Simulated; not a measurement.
System: CuRhS2 (model structure), space group R-3m.

The structure is trigonal, space group R-3m (No. 166). Conventional cell: a = 3.586 Å, b = 3.586 Å, c = 19.960 Å, α = 90.00°, β = 90.00°, γ = 120.00°. Nearest to Rh lie 6 S at 2.38 Å. Nearest to Cu lie 2 S at 2.15 Å. Nearest to S lie 1 Cu at 2.15 Å and 3 Rh at 2.38 Å. All O replaced by S in the R-3m structure of CuRhO2. Farther neighbours and most contacts between anions are not listed.

```xyz
4
Lattice="1.7930 1.0352 6.6532 -1.7930 1.0352 6.6532 0.0000 -2.0704 6.6532" Properties=species:S:1:pos:R:3 pbc="T T T"
Rh    0.0000    0.0000    9.9798
Cu    0.0000    0.0000    0.0000
S     0.0000    0.0000   17.8102
S     0.0000    0.0000    2.1495
```

Computed with an electronic-structure code: DFT, PBE, plane-wave PAW, default files, scalar-relativistic, independent-particle optical response without local fields. Run with response mesh 10×10×10, line width 0.03 eV, cutoff 420 eV, fixed occupations, geometry relaxed. Excitons and phonon-assisted transitions are missing, and so are local fields; PBE gaps are as a rule too small, which pulls the onset down and ε∞ up.

Q: Give the Im ε against photon energy at this level of theory.

Light drives vertical transitions, so the absorption sets in only above the least direct gap, 1.04 eV, apart from the broadening. The Im ε (E ∥ x or y) has its highest peak at 2.35 eV. It passes 3 % of its top at 1 eV.

The Im ε has structure finer than the step of the table below, so its rows give means over 1 eV, whole bins alone (the curve runs from 0 to 20 eV). Peaks (eV: height): E ∥ x or y 2.4: 21.4; E ∥ z 1.4: 16.9, 2.3: 11.6, 3.4: 13.7, 3.9: 11.0, 5.0: 10.6.

Im ε against photon energy; means over each step:

```
photon energy (eV)  E ∥ x or y  E ∥ z
                 1        1.91   5.62
                 2        15.6   11.3
                 3        13.5   10.2
                 4        8.68   8.86
                 5        7.60   6.98
                 6        2.99   6.37
                 7        3.67   6.34
                 8        3.97   4.95
                 9        3.71   4.49
                10        3.00   3.83
                11        3.60   3.31
                12        3.76   2.03
                13        2.67   1.84
                14        2.17   1.88
                15        1.55   1.66
                16        1.11   1.10
                17       0.832  0.881
                18       0.668  0.829
                19       0.571  0.597
```

Measured cost: 3.8 min on 2 threads of Arm Neoverse V2, shared host (SCF and optical response, PBE, CuRhS2, 4 atoms, k-mesh 7×7×7, cutoff 420 eV, dense mesh 10×10×10).

[Logs are printed without paths, hosts, clocks, repeated set-up lines and the standing remarks that a program may print on its own settings, such as how far it seeks lower states.]

[Hosts, paths, dates, database ids (printed as entryN), source tags and the programs' standing remarks are cut or masked in the printed files.]
